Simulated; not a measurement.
**Quasiparticle gap of BiBr (P-1)**

Aim: the quasiparticle gap of BiBr (P-1), starting from LDA.

Method: LDA, then G0W0 on it, plane waves, PAW.

## (1) The structure

The cell holds 16 atoms: 8 Bi and 8 Br. Its edges and angles: a = 4.250 Å, b = 7.323 Å, c = 19.895 Å, α = 90.2°, β = 96.1°, γ = 106.8°.

As a file:

```cif
data_structure
_symmetry_space_group_name_H-M 'P-1'
_symmetry_Int_Tables_number 2
_cell_length_a 4.2504
_cell_length_b 7.3229
_cell_length_c 19.8951
_cell_angle_alpha 90.157
_cell_angle_beta 96.095
_cell_angle_gamma 106.835
_cell_volume 588.99
loop_
_atom_site_label
_atom_site_type_symbol
_atom_site_symmetry_multiplicity
_atom_site_Wyckoff_symbol
_atom_site_fract_x
_atom_site_fract_y
_atom_site_fract_z
_atom_site_occupancy
Bi1 Bi 2 i 0.17555 0.34801 0.00344 1
Bi2 Bi 2 i 0.67198 0.84735 0.49683 1
Bi3 Bi 2 i 0.05702 0.26625 0.85048 1
Bi4 Bi 2 i 0.72334 0.80208 0.65026 1
Br1 Br 2 i 0.32600 0.46647 0.18428 1
Br2 Br 2 i 0.07145 0.52434 0.62257 1
Br3 Br 2 i 0.55952 0.00148 0.11579 1
Br4 Br 2 i 0.37755 0.07719 0.68433 1
```

The cell and positions are those that the Materials Project relaxed with its own functionals (PBE, PBE+U or r2SCAN), kept fixed. Spin-orbit coupling is left out unless a step names it. The default PAW set here is soft_2. Its files were made with PBE.

## (2) The LDA band structure

Levels along a band path and on the mesh show where this functional puts the band edges.

This step: DFT, LDA, plane waves, PAW.

Contents of input.yaml:

```yaml
crystal:
  lattice:
    - [4.2504327707, 0.0, 0.0]
    - [-2.1208584987, 7.0090074324, 0.0]
    - [-2.1125146489, -0.6960063058, 19.7704046446]
  atoms:
    - { symbol: Bi, position: [0.17554725, 0.34800729, 0.00344024] }
    - { symbol: Bi, position: [0.82445275, 0.65199271, 0.99655976] }
    - { symbol: Bi, position: [0.67197691, 0.84734533, 0.49683472] }
    - { symbol: Bi, position: [0.05701877, 0.26624768, 0.85048388] }
    - { symbol: Bi, position: [0.94298123, 0.73375232, 0.14951612] }
    - { symbol: Bi, position: [0.32802309, 0.15265467, 0.50316528] }
    - { symbol: Bi, position: [0.72333676, 0.80208322, 0.65026118] }
    - { symbol: Bi, position: [0.27666324, 0.19791678, 0.34973882] }
    - { symbol: Br, position: [0.32600415, 0.46646631, 0.18428223] }
    - { symbol: Br, position: [0.07144875, 0.52433708, 0.6225725] }
    - { symbol: Br, position: [0.55952343, 0.00147823, 0.11579212] }
    - { symbol: Br, position: [0.44047657, 0.99852177, 0.88420788] }
    - { symbol: Br, position: [0.92855125, 0.47566292, 0.3774275] }
    - { symbol: Br, position: [0.37755265, 0.07719005, 0.68432542] }
    - { symbol: Br, position: [0.62244735, 0.92280995, 0.31567458] }
    - { symbol: Br, position: [0.67399585, 0.53353369, 0.81571777] }
kpoints:
  mp_grid: { grid: [6, 4, 2] }
  band_path:
    path:
      - [[0.0, 0.0, 0.0], [0.0, 0.0, 0.5]]
      - [[0.0, -0.5, 0.0], [0.0, 0.0, 0.0], [0.5, 0.0, -0.5]]
      - [[0.5, -0.5, 0.0], [0.0, 0.0, 0.0], [0.5, -0.5, -0.5]]
      - [[0.5, 0.0, 0.0], [0.0, 0.0, 0.0], [0.0, -0.5, 0.5]]
    npoints: 10
hamiltonian:
  xc: lda
scf:
  occupations: { method: fermi_dirac, width: 0.02 }
  n_extra_bands: 9
output:
  eigenvalues: true
```

Launch:

```
$ dft run input.yaml --threads 16 --pin off --max-ram 82944MiB --backend cuda --events-out ev --progress --plain --runs-dir out --devices 1 --max-vram 78GiB
```

Numbers of over 12 decimals in the logs are rounded to 6 here.

Log:

```text
scf.n_extra_bands = 9 over 88 filled bands (N_el = 176.0): the run solves 97 bands
GPUs: using 1 of 1 available (devices: 1).
Engine: dft, aarch64-unknown-linux-gnu
Pseudopotentials: kind: paw
Pseudopotential: Bi, paw, valence charge 15, recommended cutoff 420 eV (normal), Bi.paw
Pseudopotential: Br, paw, valence charge 7, recommended cutoff 420 eV (normal), Br.paw
Functional definition: SPW92
  exchange = slater_x
  correlation = pw_c
concurrent solve slots: 14 of 16 are kept, ahead of what memory takes: no pass of the eigensolver takes more rounds on 14
device memory: the entry about to start is reckoned to put 18.9 GiB on a device that reports 173.7 GiB free (of which the cap on the GPU budget leaves the run 78.0 GiB)
GPU FFT provider: cuFFT
GPU libraries: cuBLAS 13.8.1, cuFFT 12.4.0, cuSOLVER 12.3.2
GPU matrix products: emulated (plane waves: as basis.precision tells), large ones in fixed point in workspaces of 1.00 GiB
Crystal: 16 atoms, lattice volume = 588.986 Å³
Basis set: ecut = 420 eV, 11511 PW (Γ)
Bands: 97, of which v1, the nominal top of the filled ones, is band 88 counted from 1 (87 counted from 0)
Symmetry: 2 space group operations
Space group: P-1 (ITA 2), of the structure as read, at distance tolerance 8.4e-5 Å
k-points: 28 of 48
Non-local potential: Bi, projectors of the file, l = 0: 2, l = 1: 2, l = 2: 2, l = 3: 2
Non-local potential: Br, projectors of the file, l = 0: 2, l = 1: 2, l = 2: 2
PAW form: soft (Blöchl's): semilocal exchange-correlation on the pseudo side does not see the compensation charge
PAW frozen core: Bi, regenerated for the run's functional, and the local potential with it (the file was generated under x = pbe(κ = 0.804, μ = 0.219515), c = pbe(β = 0.066725))
PAW frozen core: Br, regenerated for the run's functional, and the local potential with it (the file was generated under x = pbe(κ = 0.804, μ = 0.219515), c = pbe(β = 0.066725))
PAW one-centre angular grid: Bi, 590 points (default); XC on 64 Gauss nodes
PAW one-centre angular grid: Br, 110 points (default); XC on 64 Gauss nodes
Initial density: superposition of atomic densities (neutral atoms: chi_scale 0, normalization atom), corrected by the library's trained network
Initial wavefunctions: pseudopotential atomic-orbital guess
GPU buffer pool allocated for 202500 grid points (all kernels)
GPU transforms: local potential and band sums: pruned to the plane-wave sphere, on 30×50×135
Functional: x = slater, c = lda
SCF iter   1: F=—  HF=-118244.088674 eV  |F-HF|=—  |Δ(HF+E_count)|=         —  Δρ=3.58e-3  dr2=5.94e-2  ethr=1.77e-3  ⟨swp⟩=6.5  Hψ=11549  notcnv=0
preconditioner: auto → Resta (q_TF=auto, 2.231 Å⁻¹)  ε∞=4.6  [insulator: Δε(μ)=0.578 eV  Ē_g=7.918 eV  σ=0.020 eV  W_gap=1.00  n_scr=120 (ndim 8)  ℏωp=15.0 eV  f_vac=0.060  D(μ)=0.00/eV (n_scr^D=0)  ε∞_Penn≈4.6]
SCF iter   2: F=—  HF=-118244.079597 eV  |F-HF|=—  |Δ(HF+E_count)|=   9.08e-3  Δρ=1.78e-3  dr2=1.31e-2  ethr=3.38e-5  ⟨swp⟩=2.7  Hψ=5223  notcnv=0  defer=91
SCF iter   3: F=—  HF=-118244.077044 eV  |F-HF|=—  |Δ(HF+E_count)|=   2.55e-3  Δρ=3.79e-4  dr2=1.03e-3  ethr=7.42e-6  ⟨swp⟩=2.0  Hψ=3698  notcnv=0  defer=91
SCF iter   4: F=—  HF=-118244.077028 eV  |F-HF|=—  |Δ(HF+E_count)|=   1.56e-5  Δρ=8.78e-5  dr2=9.96e-5  ethr=5.86e-7  ⟨swp⟩=2.0  Hψ=3617  notcnv=0  defer=91
SCF iter   5: F=—  HF=-118244.077281 eV  |F-HF|=—  |Δ(HF+E_count)|=   2.53e-4  Δρ=3.22e-5  dr2=1.29e-5  ethr=5.66e-8  ⟨swp⟩=2.0  Hψ=3818  notcnv=0  defer=91
SCF iter   6: F=—  HF=-118244.077283 eV  |F-HF|=—  |Δ(HF+E_count)|=   1.60e-6  Δρ=9.52e-6  dr2=1.46e-6  ethr=7.33e-9  ⟨swp⟩=2.0  Hψ=4243  notcnv=0  defer=91
SCF iter   7: F=—  HF=-118244.077283 eV  |F-HF|=—  |Δ(HF+E_count)|=   1.85e-8  Δρ=3.14e-6  dr2=1.21e-7  ethr=8.31e-10  ⟨swp⟩=2.0  Hψ=3594  notcnv=0  defer=91
SCF iter   8: F=-118244.077283 eV  HF=-118244.077283 eV  |F-HF|=2.87e-9  |Δ(HF+E_count)|=   1.57e-8  Δρ=8.72e-7  dr2=1.01e-8  ethr=5.68e-11  ⟨swp⟩=8.1  Hψ=8980  notcnv=0
SCF 1 converged in 8 iterations: F = -118244.077283 eV  dr2 = 1.01e-8
  greatest PAW one-centre occupation: 0.990 electrons in one spin orbital (limit 2), on the Bi atom at site 7 (counted from 0), in its partial waves of l = 2
concurrent solve slots: 15 of 16 are kept, ahead of what memory takes: no pass of the eigensolver takes more rounds on 15
device memory: the entry about to start is reckoned to put 15.4 GiB on a device that reports 173.7 GiB free (of which the cap on the GPU budget leaves the run 78.0 GiB)
NSCF: frozen V_eff on 74 k-points
SCF converged after 8 iterations
Free energy (F): -118244.077283 eV
Harris-Foulkes:  -118244.077283 eV  (|F-HF|=2.87e-9)
Internal energy: -118244.077283 eV  (E = F + TS)
E sigma→0 (E₀):  -118244.077283 eV
Entropy (-TS):   -0.000000 eV (-0.000 meV/atom)
Fermi energy:    5.338301 eV
--- Per-component energies (eV) ---
  E_band       = -1461.146358
  E_kinetic    = 3482.777486
  E_local      = -17736.452766  (includes V_loc(G=0)·N_el)
  E_nonlocal   = 5087.212718
  E_hartree    = 6051.223952
  E_xc         = -3287.053527
  E_vxc        = -1987.151781  (∫ρ·V_xc dr)
  E_paw        = -100107.793659  (= ΣΔE_a)
  E_vpaw       = -2409.974668  (= ΣTr[D̂ρ^β])
  E_aug_tail   = -0.004219  (compensation charges beyond the density's cutoff)
  E_ewald      = -11735.600280
  E_core_change = 1.613012  (= ΣΔE_core)
  E_smearing   = -0.000000  (= −TS)
  E_closure    = -0.000000  (closes the sum)
  Σ components = -118244.077283   (vs F -118244.077283, Δ=0.00e0)
--- Band table (eV; the first three rows and the last of 28) ---
  k-point 0: bands = [... 84 lower, 4.7805, 4.8543, 4.8592, 4.8767, 6.0632, 6.2771, 6.5742, 6.6824, ... 5 higher]
  k-point 1: bands = [... 84 lower, 4.8024, 4.8309, 4.8589, 4.8766, 6.1734, 6.1943, 6.5340, 6.6458, ... 5 higher]
  k-point 2: bands = [... 84 lower, 4.7402, 4.7625, 4.8789, 4.9081, 5.9359, 6.1236, 6.2404, 6.2890, ... 5 higher]
  k-point 27: bands = [... 84 lower, 3.9306, 3.9507, 4.1582, 4.1732, 6.8965, 6.9768, 7.1901, 7.3122, ... 5 higher]
```

It took 2.1 s on 1 × NVIDIA GB200 (shared by 2 runs) with 16 threads of Arm Neoverse V2, shared host; peak memory 1.1 GiB.

Numbers from this step:

```yaml
filled_bands: 88
gap: 0.5511 eV
valence_top_at: V
conduction_bottom_at: V
least_direct_gap: 0.5511 eV
```

Over mesh and path the gap is 0.551 eV, direct, at k = (0.000, -0.500, 0.500).

Electronic bands along the path, in eV, zero at the top of the highest nominally filled band:

```tsv
point	band 85	band 86	band 87	band 88	band 89	band 90	band 91	band 92
Γ	-0.28	-0.21	-0.20	-0.19	1.00	1.21	1.51	1.62
halfway	-0.27	-0.22	-0.20	-0.19	1.03	1.20	1.49	1.60
X	-0.26	-0.23	-0.20	-0.19	1.11	1.13	1.47	1.58
jump to Y	-0.16	-0.12	-0.05	-0.03	0.61	0.61	0.86	0.88
halfway	-0.32	-0.30	-0.18	-0.16	0.87	1.06	1.18	1.23
Γ	-0.28	-0.21	-0.20	-0.19	1.00	1.21	1.51	1.62
halfway	-0.88	-0.80	-0.59	-0.55	1.42	1.52	1.61	1.98
Z	-1.12	-1.07	-1.03	-0.84	1.79	2.03	2.09	2.20
jump to R	-1.12	-1.07	-1.02	-0.85	1.78	2.03	2.10	2.21
halfway	-0.89	-0.80	-0.60	-0.56	1.42	1.52	1.61	1.98
Γ	-0.28	-0.21	-0.20	-0.19	1.00	1.21	1.51	1.62
halfway	-0.89	-0.80	-0.59	-0.57	1.45	1.51	1.61	1.97
T	-1.13	-1.11	-0.91	-0.89	1.83	1.91	2.13	2.25
jump to U	-1.14	-1.12	-0.90	-0.89	1.84	1.92	2.12	2.25
halfway	-0.89	-0.80	-0.59	-0.57	1.45	1.51	1.60	1.97
Γ	-0.28	-0.21	-0.20	-0.19	1.00	1.21	1.51	1.62
halfway	-0.32	-0.27	-0.18	-0.16	0.87	0.98	1.23	1.25
V	-0.16	-0.12	-0.06	0.00	0.55	0.58	0.95	0.97
```

(Continued in part 2 of 2.)

[Paths, hosts, dates, memory and timing lines, banners, echoed tables and standing remarks are left out of the program output.]

[Logs are printed without paths, hosts, clocks, repeated set-up lines and the standing remarks that a program may print on its own settings, such as how far it seeks lower states.]

[Runs of the session that timed out or met a known fault of the program may be left out.]

[Cells called generated may have been cut or substituted from an entry of the Crystallography Open Database or the Materials Project.]

[Hosts, paths, dates, database ids (printed as entryN), source tags and the programs' standing remarks are cut or masked in the printed files.]

[Where an RPA ε∞ is given, it is that of the G0W0 mesh and is not shown converged in it. Names of k-points follow the symmetry that the program found, which can be lower than the space group named. Band edges on a path are those of the sampled points; other points can move an edge, and change direct to indirect where valleys lie close.]

[Hybrid gaps are those of their k-mesh and are not shown converged in it.]
